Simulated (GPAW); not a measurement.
An input for GPAW 26.7.0 (TiO2 (Rutile)):

```python
import json
import numpy as np
from gpaw.mpi import world
from gpaw import GPAW

calc = GPAW('gs.gpw').fixed_density(kpts={'size': (6, 6, 8), 'gamma': True},
    nbands=80,
    convergence={'bands': 69},
    txt='nscf.txt')
calc.write('full.gpw', mode='all')
res = {}
kpts = calc.get_ibz_k_points()
res['kpts'] = kpts
res['eigenvalues'] = [calc.get_eigenvalues(kpt=k) for k in range(len(kpts))]
res['n_electrons'] = calc.get_number_of_electrons()

if world.rank == 0:
    with open('result.json', 'w') as f:
        json.dump(res, f, default=lambda x: x.tolist())
```

```sh
mpirun -n 8 gpaw python run.py
```

The stored states that it reads are on a 6×6×8 mesh. The structure is tetragonal, space group P4_2/mnm (No. 136). The conventional cell has a = 4.592 Å, b = 4.592 Å, c = 2.957 Å, α = 90.00°, β = 90.00°, γ = 90.00°. Nearest to Ti lie 6 O at 1.95 to 1.98 Å. Nearest to O lie 3 Ti at 1.95 to 1.98 Å. Farther neighbours and most contacts between anions are not listed.

Question: Estimate wall time and host memory on 8 MPI ranks of AMD EPYC 9R45, shared host.

It took 17 s; on shared hardware allow 8.3 s to 33 s. Peak host memory was 1.8 GiB.

[Paths, hosts, dates, memory and timing lines, banners, echoed tables and standing remarks are left out of the program output.]

[Logs are printed without paths, hosts, clocks, repeated set-up lines and the standing remarks that a program may print on its own settings, such as how far it seeks lower states.]

[Runs of the session that timed out or met a known fault of the program may be left out.]

[Hosts, paths, dates, database ids (printed as entryN), source tags and the programs' standing remarks are cut or masked in the printed files.]
